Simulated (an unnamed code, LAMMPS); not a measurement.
## Charge trapping in glassy 76SiO2-18Al2O3-5BaO (mol %) (252 atoms)

Aim: add and remove one electron in glassy 76SiO2-18Al2O3-5BaO (mol %) (252 atoms), with atoms held and relaxed, and read trapping energy and localisation.

Method: Kohn-Sham DFT, PBE, PAW (set soft_1), plane waves, in the unnamed code.

### Step 1. The starting structure

The cell holds 252 atoms: 58 Si, 28 Al, 4 Ba and 162 O. Cell: a = 14.917 Å, b = 14.917 Å, c = 14.917 Å, α = 90.0°, β = 90.0°, γ = 90.0°. 252 atoms (58 Si, 28 Al, 4 Ba, 162 O) placed at random at 2.58 g/cm³, melted at 4000 K for 10 ps at fixed volume with the Morse and Coulomb pair potential with partial charges (Pedone, Malavasi, Menziani, Cormack and Segre, J. Phys. Chem. B 110, 11780 (2006)). Quenched from 4000 K to 300 K at 50 K/ps and fixed volume, held 10 ps at zero pressure, then minimised at fixed cell.

What the set-up can't give: The quench rate of 50 K/ps is many orders above laboratory rates, so the cell is likely richer in defects and strain than a real sample. The starting topology of bonds comes from the classical model, and needn't be the one that DFT or experiment would give. The Brillouin zone is sampled at Γ only, in a cell whose shortest periodic width is 15 Å. No spin–orbit coupling is included, so levels derived from the heavy atoms are approximate.

### Step 2. Single point at the start

The forces at the start show how far the geometry lies from a minimum of this functional.

The input, input.yaml:

```yaml
crystal:
  lattice:
    - [14.91724, 0.0, 0.0]
    - [0.0, 14.91724, 0.0]
    - [0.0, 0.0, 14.91724]
  atoms:
    - { symbol: Si, position: [0.40213, 0.89797, 0.69513] }
    - { symbol: Si, position: [0.44386, 0.60252, 0.30757] }
    - { symbol: Si, position: [0.1993, 0.11406, 0.14016] }
    - { symbol: Si, position: [0.47144, 0.80184, 0.36859] }
    - { symbol: Si, position: [0.87005, 0.99242, 0.8623] }
    - { symbol: Si, position: [0.18612, 0.47314, 0.45901] }
    - { symbol: Si, position: [0.33741, 0.86994, 0.89246] }
    - { symbol: Si, position: [0.72931, 0.28125, 0.53967] }
    - { symbol: Si, position: [0.95565, 0.80243, 0.91244] }
    - { symbol: Si, position: [0.7901, 0.81468, 0.17517] }
    - { symbol: Si, position: [0.52979, 0.11634, 0.26681] }
    - { symbol: Si, position: [0.3852, 0.37996, 0.04866] }
    - { symbol: Si, position: [0.77425, 0.29212, 0.3346] }
    - { symbol: Si, position: [0.93227, 0.7224, 0.43566] }
    - { symbol: Si, position: [0.50931, 0.58655, 0.62846] }
    - { symbol: Si, position: [0.14694, 0.24922, 0.99601] }
    - { symbol: Si, position: [0.44977, 0.00556, 0.10966] }
    - { symbol: Si, position: [0.33824, 0.67728, 0.95726] }
    - { symbol: Si, position: [0.1208, 0.66424, 0.47911] }
    - { symbol: Si, position: [0.1605, 0.00167, 0.55983] }
    - { symbol: Si, position: [0.73114, 0.4542, 0.05882] }
    - { symbol: Si, position: [0.63466, 0.11004, 0.61751] }
    - { symbol: Si, position: [0.95692, 0.71377, 0.72749] }
    - { symbol: Si, position: [0.07959, 0.53545, 0.99758] }
    - { symbol: Si, position: [0.29868, 0.61889, 0.15542] }
    - { symbol: Si, position: [0.80878, 0.12474, 0.2249] }
    - { symbol: Si, position: [0.73962, 0.66894, 0.49375] }
    - { symbol: Si, position: [0.21065, 0.34916, 0.29466] }
    - { symbol: Si, position: [0.96342, 0.70187, 0.2293] }
    - { symbol: Si, position: [0.5448, 0.26562, 0.00988] }
    - { symbol: Si, position: [0.51621, 0.78468, 0.5697] }
    - { symbol: Si, position: [0.67825, 0.8277, 0.36] }
    [... 214 atom lines left out ...]
    - { symbol: O, position: [0.74011, 0.76523, 0.08968] }
    - { symbol: O, position: [0.93214, 0.15801, 0.47906] }
    - { symbol: O, position: [0.21497, 0.42438, 0.36664] }
    - { symbol: O, position: [0.85423, 0.70167, 0.70539] }
    - { symbol: O, position: [0.35248, 0.4112, 0.95417] }
    - { symbol: O, position: [0.9226, 0.89849, 0.87789] }
kpoints:
  mp_grid: { grid: [1, 1, 1] }
hamiltonian:
  xc: pbe
  pseudopotentials: { kind: paw, paw: { folder: soft_1 } }
scf:
  occupations: { method: gaussian, width: 0.05 }
output:
  forces: true
```

On the command line:

```console
> dft run input.yaml --threads 16 --pin off --max-ram 31232MiB --backend cpu --events-out ev --progress --plain --runs-dir out
```

Numbers of over 12 decimals in the logs are rounded to 6 here.

Output:

```text
[...]
Pseudopotentials: kind: paw
Pseudopotential: Si, paw, valence charge 4, recommended cutoff 420 eV (normal), soft_1/Si.paw
Pseudopotential: Al, paw, valence charge 3, recommended cutoff 420 eV (normal), soft_1/Al.paw
Pseudopotential: Ba, paw, valence charge 10, recommended cutoff 420 eV (normal), soft_1/Ba.paw
Pseudopotential: O, paw, valence charge 6, recommended cutoff 420 eV (normal), soft_1/O.paw
[...]
Crystal: 252 atoms, lattice volume = 3319.445 Å³
Basis set: ecut = 420 eV, 64973 PW (Γ), exchange–correlation on 200×200×200 points (8 copies of the dense FFT grid, shifted against one another)
Bands: 916, of which v1, the nominal top of the filled ones, is band 664 counted from 1 (663 counted from 0)
Symmetry: 1 space group operations
Space group: P1 (ITA 1), of the structure as read, at distance tolerance 1.5e-4 Å
k-points: 1
[...]
Initial density: superposition of atomic densities (chi_scale 0.1, normalization cell, long waves 28 % of neutral atoms (reshape's long-wave potential 1.28 eV rms, cloud 2.81 Å wide))
Initial wavefunctions: pseudopotential atomic-orbital guess
[...]
SCF iter   1: F=—  HF=-168080.742767 eV  |F-HF|=—  |Δ(HF+E_count)|=         —  Δρ=1.26e-1  dr2=5.14e2  ethr=3.10e-3  ⟨swp⟩=8.0  Hψ=4863  notcnv=0  defer=230
preconditioner: auto → Resta (q_TF=auto, 2.342 Å⁻¹)  ε∞=3.1  [insulator: Δε(μ)=1.467 eV  Ē_g=16.253 eV  σ=0.050 eV  W_gap=1.00  n_scr=738 (ndim 8)  ℏωp=23.4 eV  f_vac=0.052  D(μ)=0.00/eV (n_scr^D=0)  ε∞_Penn≈3.1]
SCF iter   2: F=—  HF=-167939.724723 eV  |F-HF|=—  |Δ(HF+E_count)|=    1.41e2  Δρ=4.34e-2  dr2=4.07e1  ethr=3.10e-3  ⟨swp⟩=3.0  Hψ=2208  notcnv=0  defer=247
SCF iter   3: F=—  HF=-167933.282274 eV  |F-HF|=—  |Δ(HF+E_count)|=    6.44e0  Δρ=2.09e-2  dr2=1.27e1  ethr=3.06e-3  ⟨swp⟩=5.0  Hψ=1181  notcnv=0  defer=101
automatic band count: iteration 3 solves 770 bands in place of 916: the levels show a gap, and the empty bands left out lie too high to hold charge; the band table lists the bands solved (type scf.n_extra_bands for more)
SCF iter   4: F=—  HF=-167932.154263 eV  |F-HF|=—  |Δ(HF+E_count)|=    1.13e0  Δρ=5.81e-3  dr2=8.92e-1  ethr=9.54e-4  ⟨swp⟩=4.0  Hψ=1561  notcnv=0  defer=101
SCF iter   5: F=—  HF=-167932.112975 eV  |F-HF|=—  |Δ(HF+E_count)|=   4.13e-2  Δρ=2.08e-3  dr2=1.42e-1  ethr=6.72e-5  ⟨swp⟩=3.0  Hψ=1325  notcnv=0  defer=101
[...]
SCF iter  12: F=—  HF=-167932.195740 eV  |F-HF|=—  |Δ(HF+E_count)|=   1.29e-7  Δρ=3.16e-6  dr2=2.45e-7  ethr=1.41e-10  ⟨swp⟩=2.0  Hψ=1329  notcnv=0  defer=101
SCF iter  13: F=-167932.195740 eV  HF=-167932.195740 eV  |F-HF|=7.12e-8  |Δ(HF+E_count)|=   4.09e-8  Δρ=1.93e-6  dr2=9.17e-8  ethr=7.53e-12  ⟨swp⟩=4.0  Hψ=2616  notcnv=0
SCF 1 converged in 13 iterations: F = -167932.195740 eV  dr2 = 9.17e-8
[...]
SCF converged after 13 iterations
Free energy (F): -167932.195740 eV
Harris-Foulkes:  -167932.195740 eV  (|F-HF|=7.12e-8)
Internal energy: -167932.195740 eV  (E = F + TS)
E sigma→0 (E₀):  -167932.195740 eV
Fermi energy:    5.674990 eV
--- Per-component energies (eV) ---
[...]
Σ components = -167932.195740   (vs F -167932.195740, Δ=0.00e0)
--- Forces (eV/Å), atoms counted from 1 ---
  atom   1  Si    -0.21535768     0.16775138    -0.50542628
  atom   2  Si    -0.43919191     0.25587156    -0.25520862
  atom   3  Si    -0.67126377     1.40409858     0.74713178
  atom   4  Si    -0.05141984    -0.67511892     0.31136880
[...]
atom 252  O      0.39143899     0.42779381    -0.18701121
  max |Σ_I F_I| component: 5.52e-5 eV/Å
```

Run time: 45 s. Hardware: 16 threads of Arm Neoverse V1, shared host; peak memory 6.9 GiB; 12 min of CPU time.

The r.m.s. force at the start is 0.73 eV/Å.

### Step 3. Relaxation

With the cell held, the atoms are moved downhill towards a nearby minimum.

The input, input.yaml:

```yaml
crystal:
  lattice:
    - [14.91724, 0.0, 0.0]
    - [0.0, 14.91724, 0.0]
    - [0.0, 0.0, 14.91724]
  atoms:
    [... the 252 atom lines of step 2 ...]
kpoints:
  mp_grid: { grid: [1, 1, 1] }
hamiltonian:
  xc: pbe
  pseudopotentials: { kind: paw, paw: { folder: soft_1 } }
scf:
  occupations: { method: gaussian, width: 0.05 }
output:
  forces: true
relax:
  f_tol: 0.05
  max_steps: 120
```

Output:

```text
[...]
Crystal: 252 atoms, lattice volume = 3319.445 Å³
Basis set: ecut = 420 eV, 64973 PW (Γ), exchange–correlation on 200×200×200 points (8 copies of the dense FFT grid, shifted against one another)
Bands: 916, of which v1, the nominal top of the filled ones, is band 664 counted from 1 (663 counted from 0)
Symmetry: 1 space group operations
[...]
k-points: 1
[...]
SCF iter   1: F=—  HF=-168080.742768 eV  |F-HF|=—  |Δ(HF+E_count)|=         —  Δρ=1.26e-1  dr2=5.14e2  ethr=3.10e-3  ⟨swp⟩=8.0  Hψ=4863  notcnv=0  defer=230
[...]
SCF iter   9: F=—  HF=-167932.195763 eV  |F-HF|=—  |Δ(HF+E_count)|=   3.31e-4  Δρ=6.89e-5  dr2=1.20e-4  ethr=2.33e-8  ⟨swp⟩=2.0  Hψ=1329  notcnv=0  defer=247
SCF iter  10: F=-167932.195739 eV  HF=-167932.195740 eV  |F-HF|=1.66e-6  |Δ(HF+E_count)|=   2.25e-5  Δρ=1.14e-5  dr2=6.07e-6  ethr=4.71e-9  ⟨swp⟩=2.0  Hψ=2899  notcnv=0
SCF 1 converged in 10 iterations: F = -167932.195739 eV  dr2 = 6.07e-6
[...]
relax step   1: F+E_penalty+E_count = -167932.19573870 eV  Δ(F+E_penalty+E_count) = +0.000e0 eV  max|allowed force component| = 2.834e0 eV/Å  Δτ_max = 0.0000 Å  (10 SCF iters, dr2 threshold 6.25e-5 eV, accepted)
[...]
relax step   2: F+E_penalty+E_count = -167936.62056959 eV  Δ(F+E_penalty+E_count) = -4.425e0 eV  max|allowed force component| = 1.704e0 eV/Å  Δτ_max = 0.1950 Å  (6 SCF iters, dr2 threshold 1.00e-4 eV, accepted)
[...]
relax step   3: F+E_penalty+E_count = -167940.73849772 eV  Δ(F+E_penalty+E_count) = -4.118e0 eV  max|allowed force component| = 8.774e-1 eV/Å  Δτ_max = 0.1954 Å  (7 SCF iters, dr2 threshold 1.00e-4 eV, accepted)
relax step   4: F+E_penalty+E_count = -167941.45113269 eV  Δ(F+E_penalty+E_count) = -7.126e-1 eV  max|allowed force component| = 7.978e-1 eV/Å  Δτ_max = 0.1949 Å  (6 SCF iters, dr2 threshold 1.00e-4 eV, accepted)
relax step   5: F+E_penalty+E_count = -167942.03767945 eV  Δ(F+E_penalty+E_count) = -5.865e-1 eV  max|allowed force component| = 4.634e-1 eV/Å  Δτ_max = 0.2000 Å  (6 SCF iters, dr2 threshold 1.00e-4 eV, accepted)
relax step   6: F+E_penalty+E_count = -167942.28608177 eV  Δ(F+E_penalty+E_count) = -2.484e-1 eV  max|allowed force component| = 3.800e-1 eV/Å  Δτ_max = 0.0965 Å  (6 SCF iters, dr2 threshold 7.25e-5 eV, accepted)
relax step   7: F+E_penalty+E_count = -167942.50703814 eV  Δ(F+E_penalty+E_count) = -2.210e-1 eV  max|allowed force component| = 2.544e-1 eV/Å  Δτ_max = 0.2000 Å  (7 SCF iters, dr2 threshold 4.87e-5 eV, accepted)
relax step   8: F+E_penalty+E_count = -167942.59705312 eV  Δ(F+E_penalty+E_count) = -9.001e-2 eV  max|allowed force component| = 2.213e-1 eV/Å  Δτ_max = 0.0676 Å  (6 SCF iters, dr2 threshold 2.90e-5 eV, accepted)
relax step   9: F+E_penalty+E_count = -167942.66849597 eV  Δ(F+E_penalty+E_count) = -7.144e-2 eV  max|allowed force component| = 9.380e-1 eV/Å  Δτ_max = 0.2000 Å  (7 SCF iters, dr2 threshold 2.19e-5 eV, accepted)
relax step  10: F+E_penalty+E_count = -167942.79968505 eV  Δ(F+E_penalty+E_count) = -1.312e-1 eV  max|allowed force component| = 2.835e-1 eV/Å  Δτ_max = 0.0916 Å  (6 SCF iters, dr2 threshold 1.00e-4 eV, accepted)
relax step  11: F+E_penalty+E_count = -167942.90167060 eV  Δ(F+E_penalty+E_count) = -1.020e-1 eV  max|allowed force component| = 2.143e-1 eV/Å  Δτ_max = 0.2000 Å  (7 SCF iters, dr2 threshold 7.34e-6 eV, accepted)
relax step  12: F+E_penalty+E_count = -167942.95258820 eV  Δ(F+E_penalty+E_count) = -5.092e-2 eV  max|allowed force component| = 2.524e-1 eV/Å  Δτ_max = 0.2000 Å  (8 SCF iters, dr2 threshold 4.20e-6 eV, accepted)
relax step  13: F+E_penalty+E_count = -167942.98293666 eV  Δ(F+E_penalty+E_count) = -3.035e-2 eV  max|allowed force component| = 2.623e-1 eV/Å  Δτ_max = 0.0860 Å  (6 SCF iters, dr2 threshold 3.64e-5 eV, accepted)
relax step  14: F+E_penalty+E_count = -167942.98388306 eV  Δ(F+E_penalty+E_count) = -9.464e-4 eV  max|allowed force component| = 2.606e-1 eV/Å  Δτ_max = 0.0012 Å  (2 SCF iters, dr2 threshold 6.88e-5 eV, accepted)
relax step  15: F+E_penalty+E_count = -167943.03166255 eV  Δ(F+E_penalty+E_count) = -4.778e-2 eV  max|allowed force component| = 2.922e-1 eV/Å  Δτ_max = 0.1924 Å  (6 SCF iters, dr2 threshold 6.71e-5 eV, accepted)
relax step  16: F+E_penalty+E_count = -167943.06762939 eV  Δ(F+E_penalty+E_count) = -3.597e-2 eV  max|allowed force component| = 2.409e-1 eV/Å  Δτ_max = 0.1516 Å  (5 SCF iters, dr2 threshold 8.43e-5 eV, accepted)
relax step  17: F+E_penalty+E_count = -167943.12494303 eV  Δ(F+E_penalty+E_count) = -5.731e-2 eV  max|allowed force component| = 1.640e-1 eV/Å  Δτ_max = 0.2000 Å  (7 SCF iters, dr2 threshold 3.94e-5 eV, accepted)
relax step  18: F+E_penalty+E_count = -167943.14249195 eV  Δ(F+E_penalty+E_count) = -1.755e-2 eV  max|allowed force component| = 1.339e-1 eV/Å  Δτ_max = 0.0539 Å  (6 SCF iters, dr2 threshold 1.25e-5 eV, accepted)
relax step  19: F+E_penalty+E_count = -167943.15301866 eV  Δ(F+E_penalty+E_count) = -1.053e-2 eV  max|allowed force component| = 8.035e-2 eV/Å  Δτ_max = 0.0405 Å  (6 SCF iters, dr2 threshold 8.31e-6 eV, accepted)
relax step  20: F+E_penalty+E_count = -167943.13939851 eV  Δ(F+E_penalty+E_count) = +1.362e-2 eV  max|allowed force component| = 2.803e-1 eV/Å  Δτ_max = 0.2000 Å  (9 SCF iters, rejected (line search))
relax step  21: F+E_penalty+E_count = -167943.16816786 eV  Δ(F+E_penalty+E_count) = -1.515e-2 eV  max|allowed force component| = 5.007e-2 eV/Å  Δτ_max = 0.0921 Å  (9 SCF iters, accepted)
relax step  22: F+E_penalty+E_count = -167943.16057394 eV  Δ(F+E_penalty+E_count) = +7.594e-3 eV  max|allowed force component| = 2.244e-1 eV/Å  Δτ_max = 0.0828 Å  (9 SCF iters, rejected (line search))
[...]
relax step  23: F+E_penalty+E_count = -167943.17236707 eV  Δ(F+E_penalty+E_count) = -4.199e-3 eV  max|allowed force component| = 4.444e-2 eV/Å  Δτ_max = 0.0400 Å  (9 SCF iters, accepted)
SCF converged after 9 iterations
Free energy (F): -167943.172367 eV
[...]
Internal energy: -167943.172367 eV  (E = F + TS)
E sigma→0 (E₀):  -167943.172367 eV
Fermi energy:    5.694273 eV
[...]
Σ components = -167943.172367   (vs F -167943.172367, Δ=0.00e0)
--- Forces (eV/Å), atoms counted from 1 ---
  atom   1  Si    -0.00608809    -0.00436594     0.00632420
  atom   2  Si    -0.00805457     0.00059557     0.00528351
  atom   3  Si    -0.00456599     0.00568387     0.00142528
  atom   4  Si    -0.00440805     0.00430960     0.00421099
[...]
atom 252  O      0.00005532     0.00271522    -0.01156705
  max |Σ_I F_I| component: 2.59e-5 eV/Å
--- Relaxed structure (23 steps of the walk, 21 accepted, 0 SCFs on fresh bases) ---
  F+E_penalty+E_count = -167943.17236707 eV   max|allowed force component| = 4.444e-2 eV/Å
  atoms:
    - { symbol: Si, position: [0.408601, 0.891086, 0.690315] }
    - { symbol: Si, position: [0.445076, 0.599123, 0.306870] }
    - { symbol: Si, position: [0.203339, 0.113374, 0.138373] }
    - { symbol: Si, position: [0.475574, 0.789357, 0.369040] }
[...]
- { symbol: O, position: [0.920942, 0.906258, 0.877251] }
```

Wall time 11 min (16 threads); peak memory 6.9 GiB.

The relaxation converged after 23 steps, 11.0 eV below its start, with a largest force component of 0.044 eV/Å.

(Part 1 of 4 ends here.)

[Logs are printed without paths, hosts, clocks, repeated set-up lines and the standing remarks that a program may print on its own settings, such as how far it seeks lower states.]

[Hosts, paths, dates, database ids (printed as entryN), source tags and the programs' standing remarks are cut or masked in the printed files.]
